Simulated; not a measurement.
# Tl_Al in Al2O3 (R-3c), charge 0

One charge state (0) of a substitutional impurity in Al2O3 (R-3c), run in a cell of 80 host atoms with 1 Al taken out and 1 Tl put in.

Method: plane-wave PAW DFT, PBEsol; relaxation and single points of a defect supercell.

### Step 1. The starting structure

The cell holds 80 atoms: 31 Al, 1 Tl and 48 O. Cell: a = 10.278 Å, b = 10.278 Å, c = 10.278 Å, α = 55.3°, β = 55.3°, γ = 55.3°. It derives from Al2O3 (space group R-3c). Nearest the centre at fractional (0.426, 0.426, 0.426): Tl2 at 0.00 Å, O49 at 1.86 Å, O20 at 1.86 Å, O26 at 1.86 Å, O47 at 1.97 Å, O25 at 1.97 Å, O18 at 1.97 Å, Al1 at 2.66 Å.

Coordinates:

```xyz
80
Lattice="4.7733 2.7559 8.6752 -4.7733 2.7559 8.6752 0.0000 -5.5117 8.6752" Properties=species:S:1:pos:R:3 pbc="T T T"
Al    0.0000    0.0000    8.4317
Tl    0.0000    0.0000   11.0876
Al    0.0000    0.0000    1.9253
Al    0.0000    0.0000    4.5811
O     0.9268   -1.3779    5.4220
O     1.6567    0.1137    7.5908
O    -1.6567   -0.1137    5.4220
O     0.7299    1.4916    5.4220
O    -0.7299   -1.4916    7.5908
O    -0.9268    1.3779    7.5908
Al    0.0000   -2.7559   12.7694
Al    0.0000   -2.7559   15.4252
Al    0.0000   -2.7559    6.2629
Al    0.0000   -2.7559    8.9188
O     0.9268   -4.1338    9.7597
O     1.6567   -2.6422   11.9285
O    -1.6567   -2.8696    9.7597
O     0.7299   -1.2642    9.7597
O    -0.7299   -4.2475   11.9285
O    -0.9268   -1.3779   11.9285
Al   -2.3867    1.3779   12.7694
Al   -2.3867    1.3779   15.4252
Al   -2.3867    1.3779    6.2629
Al   -2.3867    1.3779    8.9188
O    -1.4598    0.0000    9.7597
O    -0.7299    1.4916   11.9285
O    -4.0434    1.2642    9.7597
O    -1.6567    2.8696    9.7597
O    -3.1166   -0.1137   11.9285
O    -3.3135    2.7559   11.9285
Al   -2.3867   -1.3779   17.1070
Al   -2.3867   -1.3779   19.7628
Al   -2.3867   -1.3779   10.6005
Al   -2.3867   -1.3779   13.2564
O    -1.4598   -2.7559   14.0973
O    -0.7299   -1.2642   16.2661
O    -4.0434   -1.4916   14.0973
O    -1.6567    0.1137   14.0973
O    -3.1166   -2.8696   16.2661
O    -3.3135    0.0000   16.2661
Al    2.3867    1.3779   12.7694
Al    2.3867    1.3779   15.4252
Al    2.3867    1.3779    6.2629
Al    2.3867    1.3779    8.9188
O     3.3135    0.0000    9.7597
O     4.0434    1.4916   11.9285
O     0.7299    1.2642    9.7597
O     3.1166    2.8696    9.7597
O     1.6567   -0.1137   11.9285
O     1.4598    2.7559   11.9285
Al    2.3867   -1.3779   17.1070
Al    2.3867   -1.3779   19.7628
Al    2.3867   -1.3779   10.6005
Al    2.3867   -1.3779   13.2564
O     3.3135   -2.7559   14.0973
O     4.0434   -1.2642   16.2661
O     0.7299   -1.4916   14.0973
O     3.1166    0.1137   14.0973
O     1.6567   -2.8696   16.2661
O     1.4598    0.0000   16.2661
Al    0.0000    2.7559   17.1070
Al    0.0000    2.7559   19.7628
Al    0.0000    2.7559   10.6005
Al    0.0000    2.7559   13.2564
O     0.9268    1.3779   14.0973
O     1.6567    2.8696   16.2661
O    -1.6567    2.6422   14.0973
O     0.7299    4.2475   14.0973
O    -0.7299    1.2642   16.2661
O    -0.9268    4.1338   16.2661
Al    0.0000    0.0000   21.4446
Al    0.0000    0.0000   24.1004
Al    0.0000    0.0000   14.9382
Al    0.0000    0.0000   17.5940
O     0.9268   -1.3779   18.4349
O     1.6567    0.1137   20.6037
O    -1.6567   -0.1137   18.4349
O     0.7299    1.4916   18.4349
O    -0.7299   -1.4916   20.6037
O    -0.9268    1.3779   20.6037
```

Known beforehand: the electronic dielectric constant, (3.29, 3.29, 3.26), and the static one, (9.66, 9.66, 11.75), from a response run on this crystal (DFPT, PBEsol) at that run's own cell.

The cell's shortest repeat is 9.5 Å.

### Step 2. Relaxation, PBEsol

Random displacements of about 0.05 Å break the site symmetry at the start, so that the relaxation can reach a distorted minimum if there is one. Forces are taken at one point at (¼, ¼, ¼).

File q0.relax/input.yaml:

```yaml
crystal:
  lattice:
    - [2.38665266, 1.37793456, 4.33762254]
    - [-2.38665266, 1.37793456, 4.33762254]
    - [0.0, -2.75586912, 4.33762254]
  atoms:
    - { symbol: Al, position: [0.6479532, 0.6479532, 0.6479532] }
    - { symbol: Al, position: [0.8520468, 0.8520468, 0.8520468] }
    - { symbol: Al, position: [0.1479532, 0.1479532, 0.1479532] }
    - { symbol: Al, position: [0.3520468, 0.3520468, 0.3520468] }
    - { symbol: O, position: [0.44416831, 0.05583169, 0.75] }
    - { symbol: O, position: [0.94416831, 0.25, 0.55583169] }
    - { symbol: O, position: [0.05583169, 0.75, 0.44416831] }
    - { symbol: O, position: [0.75, 0.44416831, 0.05583169] }
    - { symbol: O, position: [0.25, 0.55583169, 0.94416831] }
    - { symbol: O, position: [0.55583169, 0.94416831, 0.25] }
  supercell: [2, 2, 2]
  defects: [{ substitution: { at: 1, symbol: Tl } }]
basis:
  ecutwfc: 420
  xc_grid: 2
hamiltonian:
  xc: pbesol
  pseudopotentials: { kind: paw, paw: { folder: soft_1 }, xc_functional: pbe }
kpoints:
  mp_grid: { grid: [1, 1, 1], shift: [0.25, 0.25, 0.25] }
scf:
  occupations: { method: fixed }
  max_iter: 100
output:
  forces: true
  charged_corrections: { epsilon: [3.29, 3.29, 3.26], static_epsilon: [9.66, 9.66, 11.75] }
relax:
  f_tol: 0.02
  max_steps: 80
  random_displacement: { amplitude: 0.05, seed: 5011 }
checkpoint:
  write: "../q0.relax.run"
  compress: false
  write_wavefunctions: true
  write_every: 100000
```

On the command line:

```bash
> dft run input.yaml --threads 4 --pin off --max-ram 7536MiB --backend cpu --events-out ev --progress --plain --runs-dir out
```

Numbers of over 12 decimals in the logs are rounded to 6 here.

The log of the run:

```text
[... repeated set-up lines and file paths are left out, and long positions are rounded to six places ...]
Engine: dft, aarch64-unknown-linux-gnu
Pseudopotentials: kind: paw
Pseudopotential: Al, paw, valence charge 3, recommended cutoff 420 eV (normal), soft_1/Al.paw
Pseudopotential: Tl, paw, valence charge 13, recommended cutoff 420 eV (normal), soft_1/Tl.paw
Pseudopotential: O, paw, valence charge 6, recommended cutoff 420 eV (normal), soft_1/O.paw
Functional definition: PBEsol
  exchange = pbesol_x
  correlation = pbesol_c
Crystal: 80 atoms, lattice volume = 684.717 Å³
Basis set: ecut = 420 eV, 13355 PW (Γ), exchange–correlation on 144×144×144 points (8 copies of the dense FFT grid, shifted against one another)
Bands: 277, of which v1, the nominal top of the filled ones, is band 197 counted from 1 (196 counted from 0)
Symmetry: 1 space group operations
k-points: 1
Non-local potential: Al, projectors of the file, l = 0: 2, l = 1: 2, l = 2: 1
Non-local potential: Tl, projectors of the file, l = 0: 2, l = 1: 2, l = 2: 2, l = 3: 1
Non-local potential: O, projectors of the file, l = 0: 2, l = 1: 2, l = 2: 1
PAW form: soft (Blöchl's): semilocal exchange-correlation on the pseudo side does not see the compensation charge
PAW frozen core: Al, regenerated for the run's functional, and the local potential with it (the file was generated under x = pbe(κ = 0.804, μ = 0.219515), c = pbe(β = 0.066725))
PAW frozen core: Tl, regenerated for the run's functional, and the local potential with it (the file was generated under x = pbe(κ = 0.804, μ = 0.219515), c = pbe(β = 0.066725))
PAW frozen core: O, regenerated for the run's functional, and the local potential with it (the file was generated under x = pbe(κ = 0.804, μ = 0.219515), c = pbe(β = 0.066725))
PAW one-centre angular grid: Al, 110 points (default); XC on 64 Gauss nodes
PAW one-centre angular grid: Tl, 590 points (default); XC on 64 Gauss nodes
PAW one-centre angular grid: O, 110 points (default); XC on 64 Gauss nodes
Initial density: superposition of atomic densities (chi_scale 0.1, normalization cell, long waves kept (reshape's long-wave potential 0.50 eV rms))
Initial wavefunctions: pseudopotential atomic-orbital guess
Functional: x = pbesol(κ = 0.804, μ = 0.123457), c = pbesol(β = 0.046)
SCF iter   1: F=—  HF=-54616.631910 eV  |F-HF|=—  |Δ(HF+E_count)|=         —  Δρ=1.18e-1  dr2=9.48e1  ethr=3.10e-3  ⟨swp⟩=5.0  Hψ=901  notcnv=0  defer=77
preconditioner: auto → Resta (q_TF=auto, 2.488 Å⁻¹)  ε∞=3.3  [insulator: Δε(μ)=5.943 eV  Ē_g=18.462 eV  n_scr=174 (ndim 8)  ℏωp=28.2 eV  f_vac=0.000  ε∞_Penn≈3.3]
SCF iter   2: F=—  HF=-54590.688610 eV  |F-HF|=—  |Δ(HF+E_count)|=    2.59e1  Δρ=4.17e-2  dr2=7.78e0  ethr=3.10e-3  ⟨swp⟩=3.0  Hψ=488  notcnv=0  defer=78
SCF iter   3: F=—  HF=-54588.756274 eV  |F-HF|=—  |Δ(HF+E_count)|=    1.93e0  Δρ=1.96e-2  dr2=1.77e0  ethr=1.98e-3  ⟨swp⟩=3.0  Hψ=354  notcnv=0  defer=78
SCF iter   4: F=—  HF=-54588.392036 eV  |F-HF|=—  |Δ(HF+E_count)|=   3.64e-1  Δρ=2.42e-3  dr2=2.50e-2  ethr=4.50e-4  ⟨swp⟩=3.0  Hψ=438  notcnv=0  defer=78
SCF iter   5: F=—  HF=-54588.398161 eV  |F-HF|=—  |Δ(HF+E_count)|=   6.13e-3  Δρ=1.04e-3  dr2=4.94e-3  ethr=6.34e-6  ⟨swp⟩=3.0  Hψ=402  notcnv=0  defer=78
SCF iter   6: F=—  HF=-54588.398880 eV  |F-HF|=—  |Δ(HF+E_count)|=   7.19e-4  Δρ=3.56e-4  dr2=6.54e-4  ethr=1.25e-6  ⟨swp⟩=2.0  Hψ=476  notcnv=0  defer=78
SCF iter   7: F=—  HF=-54588.399046 eV  |F-HF|=—  |Δ(HF+E_count)|=   1.66e-4  Δρ=7.63e-5  dr2=4.18e-5  ethr=1.66e-7  ⟨swp⟩=2.0  Hψ=396  notcnv=0  defer=78
SCF iter   8: F=—  HF=-54588.399072 eV  |F-HF|=—  |Δ(HF+E_count)|=   2.59e-5  Δρ=5.73e-5  dr2=1.59e-5  ethr=2.54e-9  ⟨swp⟩=4.0  Hψ=819  notcnv=0
SCF iter   9: F=-54588.399069 eV  HF=-54588.399069 eV  |F-HF|=3.15e-8  |Δ(HF+E_count)|=   2.96e-6  Δρ=7.07e-6  dr2=2.41e-7  ethr=2.54e-9  ⟨swp⟩=4.0  Hψ=750  notcnv=0
SCF 1 converged in 9 iterations: F = -54588.399069 eV  dr2 = 2.41e-7
  greatest PAW one-centre occupation: 0.987 electrons in one spin orbital (limit 2), on the Tl atom at site 1 (counted from 0), in its partial waves of l = 2
relax step   1: F+E_penalty+E_count = -54588.39906935 eV  Δ(F+E_penalty+E_count) = +0.000e0 eV  max|allowed force component| = 8.823e0 eV/Å  Δτ_max = 0.0000 Å  (9 SCF iters, dr2 threshold 1.00e-5 eV, accepted)
[... the SCF cycles and remarks between the steps are left out from here to the last step ...]
relax step   2: F+E_penalty+E_count = -54594.22268019 eV  Δ(F+E_penalty+E_count) = -5.824e0 eV  max|allowed force component| = 2.135e0 eV/Å  Δτ_max = 0.1963 Å  (6 SCF iters, dr2 threshold 1.00e-4 eV, accepted)
relax step   3: F+E_penalty+E_count = -54595.62471012 eV  Δ(F+E_penalty+E_count) = -1.402e0 eV  max|allowed force component| = 5.638e-1 eV/Å  Δτ_max = 0.2000 Å  (6 SCF iters, dr2 threshold 1.00e-4 eV, accepted)
relax step   4: F+E_penalty+E_count = -54595.83458927 eV  Δ(F+E_penalty+E_count) = -2.099e-1 eV  max|allowed force component| = 1.161e-1 eV/Å  Δτ_max = 0.0359 Å  (6 SCF iters, dr2 threshold 1.99e-5 eV, accepted)
relax step   5: F+E_penalty+E_count = -54595.83975887 eV  Δ(F+E_penalty+E_count) = -5.170e-3 eV  max|allowed force component| = 9.483e-3 eV/Å  Δτ_max = 0.0092 Å  (5 SCF iters, dr2 threshold 8.42e-7 eV, accepted)
iter 1 solved again at ethr=1.51e-10 eV; its pass at ethr=3.10e-3 eV (dr2=5.96e-7 eV) is discarded
SCF iter   1: F=—  HF=-54595.839755 eV  |F-HF|=—  |Δ(HF+E_count)|=         —  Δρ=9.91e-6  dr2=5.96e-7  ethr=1.51e-10  ⟨swp⟩=1.0  Hψ=629  notcnv=0  defer=74
SCF iter   2: F=—  HF=-54595.839759 eV  |F-HF|=—  |Δ(HF+E_count)|=   4.06e-6  Δρ=4.64e-6  dr2=1.78e-7  ethr=1.51e-10  ⟨swp⟩=2.0  Hψ=338  notcnv=0  defer=74
SCF iter   3: F=-54595.839759 eV  HF=-54595.839759 eV  |F-HF|=1.94e-8  |Δ(HF+E_count)|=   1.01e-8  Δρ=2.70e-6  dr2=5.04e-8  ethr=2.54e-11  ⟨swp⟩=4.0  Hψ=679  notcnv=0
SCF 6 converged in 3 iterations: F = -54595.839759 eV  dr2 = 5.04e-8
relax step   6: F+E_penalty+E_count = -54595.83975902 eV  Δ(F+E_penalty+E_count) = -1.479e-7 eV  max|allowed force component| = 9.473e-3 eV/Å  Δτ_max = 0.0000 Å  (3 SCF iters, accepted)
NSCF: frozen V_eff on 1 k-points
the band table was solved once a step of the walk had ended and its energy, with any forces and stress, was formed, with the checks that follow a solve (1421 applications of the Hamiltonian). They found nothing against the state; [...]
SCF converged after 3 iterations
Free energy (F): -54595.839759 eV
Harris-Foulkes:  -54595.839759 eV  (|F-HF|=1.94e-8)
Internal energy: -54595.839759 eV  (E = F + TS)
E sigma→0 (E₀):  -54595.839759 eV
Fermi energy:    8.169860 eV
--- Per-component energies (eV) ---
  E_band       = 560.960302
  E_kinetic    = 9356.298175
  E_local      = -16458.909033  (includes V_loc(G=0)·N_el)
  E_nonlocal   = 3143.869396
  E_hartree    = 6253.791690
  E_xc         = -4825.669569
  E_vxc        = -5507.686069  (∫ρ·V_xc dr)
  E_paw        = -31773.895022  (= ΣΔE_a)
  E_vpaw       = -2480.232806  (= ΣTr[D̂ρ^β])
  E_aug_tail   = 0.037978  (compensation charges beyond the density's cutoff)
  E_ewald      = -20293.688837
  E_core_change = 2.325463  (= ΣΔE_core)
  E_smearing   = -0.000000  (= −TS)
  E_closure    = 0.000000  (closes the sum)
  Σ components = -54595.839759   (vs F -54595.839759, Δ=0.00e0)
--- Forces (eV/Å), atoms counted from 1 ---
  atom   1  Al    -0.00060596     0.00019982    -0.00280105
  atom   2  Tl     0.00005876    -0.00076136    -0.00424183
  [... 15 atoms left out ...]
  atom  18  O     -0.00253614     0.00108096     0.00692092
  [... 1 atom left out ...]
  atom  20  O     -0.00280168    -0.00429142     0.00005951
  [... 4 atoms left out ...]
  atom  25  O      0.00236556     0.00006013     0.00677525
  atom  26  O     -0.00107493     0.00375874    -0.00108836
  [... 20 atoms left out ...]
  atom  47  O     -0.00119442    -0.00123609     0.00601546
  [... 1 atom left out ...]
  atom  49  O      0.00382198    -0.00070003    -0.00043157
  [... 3 atoms left out ...]
  atom  53  Al    -0.00213752    -0.00055591    -0.00009251
  [... 9 atoms left out ...]
  atom  63  Al     0.00316654    -0.00189934    -0.00043792
  [... 17 atoms left out ...]
  max |Σ_I F_I| component: 9.66e-6 eV/Å
--- Band table (eV) ---
  k-point 0: bands = ["-11.3082", "-10.7820", "-10.4707", "-10.4302", [... 269 left out ...] "20.8249", "20.9485", "20.9531", "20.9886"]
--- Relaxed structure (6 steps of the walk, 6 accepted, 0 SCFs on fresh bases) ---
  F+E_penalty+E_count = -54595.83975902 eV   max|allowed force component| = 9.473e-3 eV/Å
  atoms:
    - { symbol: Al, position: [0.325320, 0.326253, 0.324913] }
    - { symbol: Tl, position: [0.436884, 0.437855, 0.436474] }
    [... 15 atoms left out ...]
    - { symbol: O, position: [0.378269, 0.206810, 0.529190] }
    [... 1 atom left out ...]
    - { symbol: O, position: [0.247679, 0.473748, 0.657424] }
    [... 4 atoms left out ...]
    - { symbol: O, position: [0.205859, 0.530556, 0.377852] }
    - { symbol: O, position: [0.472809, 0.658793, 0.247262] }
    [... 20 atoms left out ...]
    - { symbol: O, position: [0.529603, 0.379220, 0.205466] }
    [... 1 atom left out ...]
    - { symbol: O, position: [0.657818, 0.248619, 0.472413] }
    [... 3 atoms left out ...]
    - { symbol: Al, position: [0.577554, 0.066422, 0.574467] }
    [... 9 atoms left out ...]
    - { symbol: Al, position: [0.574872, 0.578524, 0.065065] }
    [... 17 atoms left out ...]
```

Wall time 54 s (4 threads of Arm Neoverse V1, shared host); peak memory 1.4 GiB; 3.4 min of CPU time.

Relaxation path:

| step | energy less that of the first step (eV) | largest force component (eV/Å) |
| --- | --- | --- |
| 1 | 0.0000 | 8.8234 |
| 2 | -5.8236 | 2.1352 |
| 3 | -7.2256 | 0.5638 |
| 4 | -7.4355 | 0.1161 |
| 5 | -7.4407 | 0.0095 |
| 6 | -7.4407 | 0.0095 |

The atoms that moved most (Å, from the sites as typed, ahead of the random displacement, the mean shift of all atoms taken out):

| atom | dx | dy | dz | length |
| --- | --- | --- | --- | --- |
| O26 | -0.153 | 0.259 | 0.034 | 0.303 |
| O49 | 0.301 | 0.003 | 0.034 | 0.303 |
| O20 | -0.148 | -0.262 | 0.034 | 0.303 |
| Tl2 | 0.000 | 0.000 | 0.288 | 0.288 |
| O18 | 0.093 | -0.045 | -0.093 | 0.139 |
| O25 | -0.086 | -0.058 | -0.093 | 0.139 |
| O47 | -0.008 | 0.103 | -0.093 | 0.139 |
| Al11 | 0.014 | -0.071 | 0.035 | 0.081 |

The largest force component ends at 0.0095 eV/Å, within the tolerance of 0.02 eV/Å. The energy fell by 7.44 eV, counted from the randomly displaced start.

Neighbours of Tl2 at the end:

| atom | distance (Å) |
| --- | --- |
| O20 | 2.047 |
| O26 | 2.047 |
| O49 | 2.047 |
| O47 | 2.304 |
| O25 | 2.304 |
| O18 | 2.305 |
| Al1 | 2.904 |
| Al63 | 2.928 |
| Al33 | 2.928 |
| Al53 | 2.928 |

(Continued in part 2 of 2.)

[Logs are printed without paths, hosts, clocks, repeated set-up lines and the standing remarks that a program may print on its own settings, such as how far it seeks lower states.]

[Hosts, paths, dates, database ids (printed as entryN), source tags and the programs' standing remarks are cut or masked in the printed files.]

[A defect's name tells the site on which it was built; relaxed atoms can leave that site.]

[For some hosts the program warned that the k-mesh of the response run may be too coarse for force constants and the static dielectric constant; such warnings are not shown here.]
